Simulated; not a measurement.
# CaF2 (Fluorite, Fm-3m): modes against uniaxial strain along [001], part 2 of 3

Wanted: the shifts of the zone-centre modes of CaF2 (Fluorite, Fm-3m) with strain.

DFT LDA, scalar-relativistic, plane waves, PAW; PAW set soft_1.

So far. Step 3 (Tight relaxation): The forces vanish by symmetry and the pressure is -0.009 GPa, within the tolerances set. The cell now holds 12.59 Å³/atom.

### 4. Modes at rest

The modes at rest are the reference of the series, and the response to a field gives the dielectric tensor and the Born charges.

The input, input.yaml:

```yaml
crystal:
  lattice:
    - [0.0, 2.6627689184, 2.6627689184]
    - [2.6627689184, 0.0, 2.6627689184]
    - [2.6627689184, 2.6627689184, 0.0]
  atoms:
    - { symbol: F, position: [0.25, 0.25, 0.25] }
    - { symbol: F, position: [0.75, 0.75, 0.75] }
    - { symbol: Ca, position: [0.0, 0.0, 0.0] }
kpoints:
  mp_grid: { grid: [8, 8, 8] }
hamiltonian:
  xc: lda
  pseudopotentials: { kind: paw, paw: { folder: soft_1 }, xc_functional: pbe }
scf:
  occupations: { method: fixed }
output:
  eigenvalues: true
phonons:
  method: dfpt
  dielectric: true
  rigid_motions: translations
```

On the command line:

```
$ dft run input.yaml --threads 4 --pin off --max-ram 10240MiB --backend cpu --events-out ev --progress --plain --runs-dir out
```

Numbers of over 12 decimals in the logs are rounded to 6 here.

The program printed:

```text
[...]
Crystal: 3 atoms, lattice volume = 37.760 Å³
Basis set: ecut = 420 eV, 725 PW (Γ), exchange–correlation on 54×54×54 points (8 copies of the dense FFT grid, shifted against one another)
Bands: 16, of which v1, the nominal top of the filled ones, is band 12 counted from 1 (11 counted from 0)
Symmetry: 48 space group operations
k-points: 95 of 512 (irreducible under 4 space group operations, time reversal used)
[...]
SCF iter   1: F=—  HF=-3370.017438 eV  |F-HF|=—  |Δ(HF+E_count)|=         —  Δρ=1.78e-1  dr2=1.12e1  ethr=3.10e-3  ⟨swp⟩=4.7  Hψ=7775  notcnv=0  defer=164
[...]
SCF iter   9: F=-3366.665324 eV  HF=-3366.665324 eV  |F-HF|=7.73e-12  |Δ(HF+E_count)|=  3.27e-11  Δρ=1.31e-7  dr2=8.56e-12  ethr=1.00e-12  ⟨swp⟩=4.0  Hψ=6592  notcnv=0
SCF 1 converged in 9 iterations: F = -3366.665324 eV  dr2 = 8.56e-12
[...]
DFPT response loops at Γ: preconditioner auto → none (the input reference at scf.mixing.eps_inf says where Resta's filter doesn't serve); β = 0.50; Broyden in place of MSR1
SCF converged after 9 iterations
Free energy (F): -3366.665324 eV
[...]
Internal energy: -3366.665324 eV  (E = F + TS)
E sigma→0 (E₀):  -3366.665324 eV
Fermi energy:    3.664290 eV
[...]
--- Band table (eV; the first three rows and the last of 95) ---
  k-point 0: bands = [... 8 lower, 1.2480, 3.3924, 3.3924, 3.3924, 11.0432, 12.9857, 12.9857, 15.4658]
  k-point 1: bands = [... 8 lower, 1.4060, 3.1872, 3.3106, 3.3106, 11.4616, 13.0275, 13.0275, 15.2935]
  k-point 2: bands = [... 8 lower, 1.7776, 2.7606, 3.1069, 3.1069, 12.3835, 13.1244, 13.1244, 15.0115]
  k-point 94: bands = [... 8 lower, 2.5204, 2.5204, 3.3390, 3.5610, 12.1030, 13.6812, 13.9825, 13.9825]
--- Phonons (Γ-DFPT): 2 representative perturbations + reference, on 95 of 512 k-points (Σ response iterations 6) ---
  k mesh reduced under 4 symmetry operations, with k and −k counted as one. Each operation leaves every solved perturbation unchanged. A smaller set is not considered because the run solves the response to a homogeneous field
  ASR residual: 7.534e-5 → 0.000e0 eV/Å²; symmetrization residual: 9.118e-7 eV/Å²
  ASR residual per site (eV/Å²): 7.53e-5 7.53e-5 3.77e-5
  Γ frequencies (cm⁻¹): 0.00 0.00 0.00 277.87 277.87 277.87 338.81 338.81 338.81
  ε∞ (high-frequency dielectric tensor):
        2.369646    -0.000000    -0.000000
        0.000000     2.369646     0.000000
        0.000000    -0.000000     2.369646
  ε⁰ (static dielectric tensor: ions relaxed, cell fixed):
        7.271850    -0.000000     0.000000
       -0.000000     7.271850    -0.000000
        0.000000    -0.000000     7.271850
  ε⁰ − ε∞ (ionic part):
        4.902204    -0.000000     0.000000
       -0.000000     4.902204    -0.000000
        0.000000    -0.000000     4.902204
  softest optical mode at Γ: 277.87 cm⁻¹; the repairs (sum rule, projections) moved no ω² at Γ by more than (1.09 cm⁻¹)²
  Born effective charges Z* (e; rows j = field, columns β = displacement):
    site 0:
        -1.19008   -0.00000    0.00000
         0.00000   -1.19008    0.00000
         0.00000   -0.00000   -1.19008
    site 1:
        -1.19008    0.00000   -0.00000
         0.00000   -1.19008    0.00000
         0.00000   -0.00000   -1.19008
    site 2:
         2.38017   -0.00000   -0.00000
         0.00000    2.38017   -0.00000
         0.00000    0.00000    2.38017
  Z* charge neutrality: 1.712e-5 e pre-enforcement
  k-mesh period / interband length: 30.1 Å / 0.87 Å = 34.60 at k = (0.0000, 0.0000, 0.0000), direct gap 7.651 eV — 14 or more, which is no proof of convergence
  optical modes at Γ without the LO–TO term, one row a degenerate level:
      ω (cm⁻¹)  modes    IR ((D/Å)²/amu)
        277.87      3            20.1028
        338.81      3             0.0000
  optical modes at Γ + LO–TO along q̂ = [1.0000, 0.0000, 0.0000]:
      ω (cm⁻¹)  modes    IR ((D/Å)²/amu)
        277.87      2            13.4019
        338.81      3             0.0000
        486.76      1             6.7009
  optical modes at Γ + LO–TO along q̂ = [0.0000, 1.0000, 0.0000]:
      ω (cm⁻¹)  modes    IR ((D/Å)²/amu)
        277.87      2            13.4019
        338.81      3             0.0000
        486.76      1             6.7009
  optical modes at Γ + LO–TO along q̂ = [0.0000, 0.0000, 1.0000]:
      ω (cm⁻¹)  modes    IR ((D/Å)²/amu)
        277.87      2            13.4019
        338.81      3             0.0000
        486.76      1             6.7009
```

Run time: 21 s. Hardware: 4 threads of Intel Xeon at 2.50GHz (Skylake/Cascade Lake), shared host; peak memory 0.51 GiB.

In the SCF lines HF is the Harris–Foulkes energy and dr2 the Hartree energy of the density residual, in eV; the loop may stop once dr2 is under the threshold and the program's other checks hold. Hψ counts applications of the Hamiltonian.

This step gave:

```
sum-rule residual before enforcement                    : 7.53e-5 eV/Å²
miss of the charge sum rule                             : 1.71e-5 e
point group                                             : m-3m
highest optical mode at the zone centre (no LO-TO term) : 338.8 cm⁻¹
lowest optical zone-centre mode                         : 277.9 cm⁻¹
mean high-frequency dielectric constant                 : 2.370
largest Born charge (third of the trace)                : 2.380 e
mean static dielectric constant                         : 7.272
top of the zone-centre spectrum with the field          : 486.8 cm⁻¹
```

Without the LO-TO term. Patterns of degenerate modes are one choice out of their space. Modes at Γ, with each element's share of the kinetic energy:

```csv
mode,frequency (cm⁻¹),symmetry,F %,Ca %
1,0.0,acoustic,49,51
2,0.0,acoustic,49,51
3,0.0,acoustic,49,51
4,277.9,T1u,51,49
5,277.9,T1u,51,49
6,277.9,T1u,51,49
7,338.8,T2g,100,0
8,338.8,T2g,100,0
9,338.8,T2g,100,0
```

Displacements in mode 6 (277.9 cm⁻¹), the largest set to 1:
```
F1  -1.00  0.00  0.00
F2  -1.00  0.00  0.00
Ca3  0.95  0.00  0.00
```

Displacements in mode 8 (338.8 cm⁻¹), the largest set to 1:
```
F1   0.00  0.06 -1.00
F2   0.00 -0.06  1.00
Ca3  0.00  0.00  0.00
```

Optical modes at the zone centre, without and with the macroscopic field of the longitudinal modes; each column is sorted by frequency, so a row need not hold one and the same mode. Modes with and without the field, by row:

```csv
rank among optical modes,no field (cm⁻¹),"q along (1, 0, 0) (cm⁻¹)"
1,277.9,277.9
2,277.9,277.9
3,277.9,338.8
4,338.8,338.8
5,338.8,338.8
6,338.8,486.8
```

Born charge (rows field, columns displacement) (e), principal values of the symmetric part by kind of site:

```csv
atom,atoms with these values,low,middle,high,mean
F1,2,-1.19,-1.19,-1.19,-1.19
Ca3,1,2.38,2.38,2.38,2.38
```

In full for Ca3:

```
2.38 0.00 0.00
0.00 2.38 0.00
0.00 0.00 2.38
```

High-frequency dielectric tensor:

```
2.37 0.00 0.00
0.00 2.37 0.00
0.00 0.00 2.37
```

Static dielectric tensor (ions relaxed, fixed cell):

```
7.27 0.00 0.00
0.00 7.27 0.00
0.00 0.00 7.27
```

Transverse modes. Lines of the infrared spectrum (strongest = 100):

```csv
position (cm⁻¹),label,relative intensity
278,T1u,100
339,T2g,0.0
```

Before it was imposed, the acoustic sum rule was missed by 7.5e-5 eV/Å² and the charge sum rule by 1.7e-5 e. Small misses are needed for a sound result but don't prove that mesh and cutoff are converged. The lowest optical mode is real, 278 cm⁻¹.

### 5. Relaxation of a member: uniaxial strain of +4 % along [001]

The cell takes a uniaxial strain of +4 % along [001]. The strained length and the angles are held, while the rest of the cell and the atoms relax.

input.yaml, the sections that differ from step 4:

```yaml
crystal:
  lattice:
    - [0.0, 2.644240617, 2.7692796752]
    - [2.644240617, 0.0, 2.7692796752]
    - [2.644240617, 2.644240617, 0.0]
  atoms:
    - { symbol: F, position: [0.25, 0.25, 0.25] }
    - { symbol: F, position: [0.75, 0.75, 0.75] }
    - { symbol: Ca, position: [0.0, 0.0, 0.0] }
  conventional_axes: [[-1, 1, 1], [1, -1, 1], [1, 1, -1]]
output:
  forces: true
  stress: true
  eigenvalues: true
relax:
  adjacent_minimum: "off"
  f_tol: 0.001
  max_steps: 60
  cell: { stress_tol: 0.01, fix: [c, angles] }
# kpoints, hamiltonian, scf: as in step 4
# phonons: removed
```

The program printed:

```text
[...]
Crystal: 3 atoms, lattice volume = 38.726 Å³
Basis set: ecut = 420 eV, 741 PW (Γ)
Bands: 16, of which v1, the nominal top of the filled ones, is band 12 counted from 1 (11 counted from 0)
Symmetry: 16 space group operations
[...]
k-points: 59 of 512
[...]
k-point 58: bands = [... 8 lower, 1.6973, 3.1440, 3.1440, 3.2810, 11.4290, 12.9376, 13.7575, 14.5451]
--- Relaxed structure (4 steps of the walk, 4 accepted, 2 SCFs on fresh bases) ---
[...]
cell:  # Å, volume = 38.5569 Å³
    - [0.0, 2.638473, 2.7692796752]
    - [2.638473, 0, 2.7692796752]
    - [2.638473, 2.638473, 0]
  atoms:
    - { symbol: F, position: [0.25, 0.25, 0.25] }
    - { symbol: F, position: [0.750000, 0.750000, 0.750000] }
    - { symbol: Ca, position: [0, 0, 0] }
[key lines of the parts left out:]
SCF converged after 6 iterations
Free energy (F): -3366.636580 eV
Fermi energy:    3.563603 eV
P = ⅓ Tr σ = -2.0251 GPa (-20.251 kbar)
```

Elapsed: 9.9 s, on 4 threads; peak memory 0.35 GiB; 28 s of CPU time.

Relaxation path:

```csv
step,energy less that of the first step (eV),largest force component (eV/Å),pressure (GPa),volume (Å³)
1,0.0000,0.0000,-2.42,38.73
2,-0.0007,0.0000,-2.06,38.58
3,-0.0008,0.0000,-2.02,38.57
4*,-0.0003,0.0000,-2.05,38.57
5,-0.0003,0.0000,-2.02,38.56
6*,-0.0003,0.0000,-2.03,38.56
```

Relaxation steps marked * repeat the geometry before them on a plane-wave basis chosen anew for their cell, so energy and pressure can jump there.

Forces are held to the 16 operations that the run works with; a distortion that breaks them can't arise in this run.

```csv
"conventional cell, symmetrised",before,after,change
a (Å),3.740,3.731,-0.2 %
b (Å),3.740,3.731,-0.2 %
c (Å),5.539,5.539,+0.0 %
volume (Å³/atom),12.91,12.85,-0.4 %
```

The relaxed structure:

```cif
data_structure
_symmetry_space_group_name_H-M 'P 1'
_symmetry_Int_Tables_number 1
_cell_length_a 3.8250
_cell_length_b 3.8250
_cell_length_c 3.7314
_cell_angle_alpha 60.806
_cell_angle_beta 60.806
_cell_angle_gamma 58.387
_cell_volume 38.56
loop_
_atom_site_label
_atom_site_type_symbol
_atom_site_fract_x
_atom_site_fract_y
_atom_site_fract_z
_atom_site_occupancy
F1 F 0.25000 0.25000 0.25000 1
F2 F 0.75000 0.75000 0.75000 1
Ca3 Ca 0.00000 0.00000 0.00000 1
```

This step gave:

```yaml
pressure: -2.025 GPa
gap_on_the_k_mesh: 7.084 eV
volume_per_atom: 12.85 Å³
```

The forces vanish by symmetry.

### 6. Zone-centre modes of the member: uniaxial strain of +4 % along [001]

The zone-centre modes follow for uniaxial strain of +4 % along [001], with the response to a field.

input.yaml, the sections that differ from step 5:

```yaml
crystal:
  lattice:
    - [0.0, 2.638473469, 2.7692796752]
    - [2.638473469, 0.0, 2.7692796752]
    - [2.638473469, 2.638473469, 0.0]
  atoms:
    - { symbol: F, position: [0.25, 0.25, 0.25] }
    - { symbol: F, position: [0.75, 0.75, 0.75] }
    - { symbol: Ca, position: [0.0, 0.0, 0.0] }
output:
  eigenvalues: true
phonons:
  method: dfpt
  dielectric: true
  rigid_motions: translations
# kpoints, hamiltonian, scf: as in step 5
# relax: removed
```

The program printed:

```text
[...]
Crystal: 3 atoms, lattice volume = 38.557 Å³
Basis set: ecut = 420 eV, 741 PW (Γ), exchange–correlation on 54×54×54 points (8 copies of the dense FFT grid, shifted against one another)
Bands: 16, of which v1, the nominal top of the filled ones, is band 12 counted from 1 (11 counted from 0)
Symmetry: 16 space group operations
k-points: 260 of 512 (irreducible under 1 space group operation, time reversal used)
[...]
SCF iter   1: F=—  HF=-3370.027276 eV  |F-HF|=—  |Δ(HF+E_count)|=         —  Δρ=1.78e-1  dr2=1.15e1  ethr=3.10e-3  ⟨swp⟩=4.9  Hψ=21338  notcnv=0  defer=460
[...]
SCF iter   9: F=-3366.636580 eV  HF=-3366.636580 eV  |F-HF|=3.05e-11  |Δ(HF+E_count)|=  3.77e-11  Δρ=2.77e-7  dr2=3.30e-11  ethr=1.00e-12  ⟨swp⟩=7.8  Hψ=26117  notcnv=0
SCF 1 converged in 9 iterations: F = -3366.636580 eV  dr2 = 3.30e-11
[...]
NSCF: frozen V_eff on 3 k-points
[...]
SCF converged after 9 iterations
Free energy (F): -3366.636580 eV
[...]
Internal energy: -3366.636580 eV  (E = F + TS)
E sigma→0 (E₀):  -3366.636580 eV
Fermi energy:    3.563597 eV
[...]
--- Band table (eV; the first three rows and the last of 260) ---
  k-point 0: bands = [... 8 lower, 1.2009, 2.9655, 3.3093, 3.3093, 10.6480, 12.5595, 12.8641, 14.9209]
  k-point 1: bands = [... 8 lower, 1.3086, 2.8507, 3.1505, 3.2219, 11.0558, 12.6319, 12.8756, 14.8215]
  k-point 2: bands = [... 8 lower, 1.6297, 2.5300, 2.8777, 2.9986, 11.9500, 12.8159, 12.8990, 14.5836]
  k-point 259: bands = [... 8 lower, 2.0719, 2.1139, 2.5614, 2.5861, 12.9172, 12.9400, 13.4586, 14.0189]
[...]
k mesh reduced under 1 symmetry operation, with k and −k counted as one. Each operation leaves every solved perturbation unchanged. A smaller set is not considered because the run solves the response to a homogeneous field
  ASR residual: 1.722e-4 → 0.000e0 eV/Å²; symmetrization residual: 1.458e-6 eV/Å²
  ASR residual per site (eV/Å²): 1.72e-4 1.72e-4 7.59e-5
  Γ frequencies (cm⁻¹): 0.00 0.00 0.00 260.35 260.35 263.11 297.93 341.68 341.68
  ε∞ (high-frequency dielectric tensor):
        2.337094     0.000000     0.000000
        0.000000     2.337094     0.000000
        0.000000     0.000000     2.396744
  ε⁰ (static dielectric tensor: ions relaxed, cell fixed):
        7.640370     0.000000    -0.000000
        0.000000     7.640370     0.000000
       -0.000000     0.000000     8.021155
  ε⁰ − ε∞ (ionic part):
        5.303276     0.000000    -0.000000
        0.000000     5.303276     0.000000
       -0.000000     0.000000     5.624411
[...]
Born effective charges Z* (e; rows j = field, columns β = displacement):
    site 0:
        -1.17198    0.00000    0.00000
         0.00000   -1.17198    0.00000
         0.00000    0.00000   -1.21971
    site 1:
        -1.17198    0.00000    0.00000
         0.00000   -1.17198   -0.00000
         0.00000    0.00000   -1.21971
    site 2:
         2.34396    0.00000    0.00000
         0.00000    2.34396   -0.00000
         0.00000   -0.00000    2.43941
  Z* charge neutrality: 2.289e-5 e pre-enforcement
[...]
optical modes at Γ without the LO–TO term, one row a degenerate level:
      ω (cm⁻¹)  modes    IR ((D/Å)²/amu)
        260.35      2            12.9972
        263.11      1             7.0387
        297.93      1             0.0000
        341.68      2             0.0000
  optical modes at Γ + LO–TO along q̂ = [1.0000, 0.0000, 0.0000]:
      ω (cm⁻¹)  modes    IR ((D/Å)²/amu)
        260.35      1             6.4986
        263.11      1             7.0387
        297.93      1             0.0000
        341.68      2             0.0000
        470.74      1             6.4986
  optical modes at Γ + LO–TO along q̂ = [0.0000, 1.0000, 0.0000]:
      ω (cm⁻¹)  modes    IR ((D/Å)²/amu)
        260.35      1             6.4986
        263.11      1             7.0387
        297.93      1             0.0000
        341.68      2             0.0000
        470.74      1             6.4986
  optical modes at Γ + LO–TO along q̂ = [0.0000, 0.0000, 1.0000]:
      ω (cm⁻¹)  modes    IR ((D/Å)²/amu)
        260.35      2            12.9972
        297.93      1             0.0000
        341.68      2             0.0000
        481.33      1             7.0387
```

It took 61 s on 4 threads; peak memory 0.84 GiB; 3.5 min of CPU time.

Numbers from this step:

| Quantity | Value |
| --- | --- |
| sum-rule residual before enforcement | 1.72e-4 eV/Å² |
| miss of the charge sum rule | 2.29e-5 e |
| point group | 4/mmm |
| highest optical mode at the zone centre (no LO-TO term) | 341.7 cm⁻¹ |
| lowest optical zone-centre mode | 260.4 cm⁻¹ |
| mean high-frequency dielectric constant | 2.357 |
| largest Born charge (third of the trace) | 2.376 e |
| mean static dielectric constant | 7.767 |
| top of the zone-centre spectrum with the field | 481.3 cm⁻¹ |

Without the LO-TO term. Patterns of degenerate modes are one choice out of their space. Modes at Γ, with each element's share of the kinetic energy:

```csv
mode,frequency (cm⁻¹),symmetry,F %,Ca %
1,0.0,acoustic,49,51
2,0.0,acoustic,49,51
3,0.0,acoustic,49,51
4,260.4,Eu,51,49
5,260.4,Eu,51,49
6,263.1,A2u,51,49
7,297.9,B1g,100,0
8,341.7,Eg,100,0
9,341.7,Eg,100,0
```

Transverse modes. Lines of the infrared spectrum (strongest = 100):

```csv
position (cm⁻¹),label,relative intensity
260,Eu,100
263,A2u,54
298,B1g,0.0
342,Eg,0.0
```

Without the LO-TO term the lowest optical mode is real, 260 cm⁻¹, and the highest lies at 341.7 cm⁻¹.

### 7. A member of the series: uniaxial strain of -4 % along [001]

The cell takes a uniaxial strain of -4 % along [001]. The strained length and the angles are held, while the rest of the cell and the atoms relax.

input.yaml, the sections that differ from step 6:

```yaml
crystal:
  lattice:
    - [0.0, 2.6826157165, 2.5562581616]
    - [2.6826157165, 0.0, 2.5562581616]
    - [2.6826157165, 2.6826157165, 0.0]
  atoms:
    - { symbol: F, position: [0.25, 0.25, 0.25] }
    - { symbol: F, position: [0.75, 0.75, 0.75] }
    - { symbol: Ca, position: [0.0, 0.0, 0.0] }
  conventional_axes: [[-1, 1, 1], [1, -1, 1], [1, 1, -1]]
output:
  forces: true
  stress: true
  eigenvalues: true
relax:
  adjacent_minimum: "off"
  f_tol: 0.001
  max_steps: 60
  cell: { stress_tol: 0.01, fix: [c, angles] }
# kpoints, hamiltonian, scf: as in step 6
# phonons: removed
```

The program printed:

```text
[...]
Crystal: 3 atoms, lattice volume = 36.792 Å³
Basis set: ecut = 420 eV, 733 PW (Γ)
Bands: 16, of which v1, the nominal top of the filled ones, is band 12 counted from 1 (11 counted from 0)
Symmetry: 16 space group operations
[...]
k-points: 59 of 512
[...]
k-point 58: bands = [... 8 lower, 2.0923, 3.3858, 3.3858, 4.1303, 12.0215, 14.1480, 14.4104, 15.4560]
--- Relaxed structure (4 steps of the walk, 4 accepted, 2 SCFs on fresh bases) ---
[...]
cell:  # Å, volume = 36.9827 Å³
    - [0, 2.689563, 2.5562581616]
    - [2.689563, 0, 2.5562581616]
    - [2.689563, 2.689563, 0]
  atoms:
    - { symbol: F, position: [0.25, 0.25, 0.25] }
    - { symbol: F, position: [0.750000, 0.750000, 0.750000] }
    - { symbol: Ca, position: [0, 0, 0] }
[key lines of the parts left out:]
SCF converged after 6 iterations
Free energy (F): -3366.634102 eV
Fermi energy:    4.130339 eV
P = ⅓ Tr σ = 2.2155 GPa (22.155 kbar)
```

It took 7.4 s on 4 threads; peak memory 0.34 GiB; 23 s of CPU time.

The steps of the relaxation:

```csv
step,energy less that of the first step (eV),largest force component (eV/Å),pressure (GPa),volume (Å³)
1,0.0000,0.0000,2.80,36.79
2,0.0001,0.0000,2.31,36.94
3,0.0002,0.0000,2.21,36.97
4*,-0.0004,0.0000,2.25,36.97
5,-0.0003,0.0000,2.21,36.98
6*,-0.0004,0.0000,2.22,36.98
```

Relaxation steps marked * repeat the geometry before them on a plane-wave basis chosen anew for their cell, so energy and pressure can jump there.

The run keeps the 16 symmetry operations that it works with, so distortions that break them were not tested.

```csv
"conventional cell, symmetrised",before,after,change
a (Å),3.794,3.804,+0.3 %
b (Å),3.794,3.804,+0.3 %
c (Å),5.113,5.113,-0.0 %
volume (Å³/atom),12.26,12.33,+0.5 %
```

The relaxed structure:

```xyz
3
Lattice="0.0000 2.6896 2.5563 2.6896 0.0000 2.5563 2.6896 2.6896 0.0000" Properties=species:S:1:pos:R:3 pbc="T T T"
F     1.3448    1.3448    1.2781
F     4.0343    4.0343    3.8344
Ca    0.0000    0.0000    0.0000
```

This step gave:

| Quantity | Value |
| --- | --- |
| pressure | 2.216 GPa |
| gap on the k-mesh | 7.216 eV |
| volume per atom | 12.33 Å³ |

The forces vanish by symmetry.

The cell grew by 0.5 % in volume.

(Part 2 of 3 ends here.)

[Logs are printed without paths, hosts, clocks, repeated set-up lines and the standing remarks that a program may print on its own settings, such as how far it seeks lower states.]

[Hosts, paths, dates, database ids (printed as entryN), source tags and the programs' standing remarks are cut or masked in the printed files.]
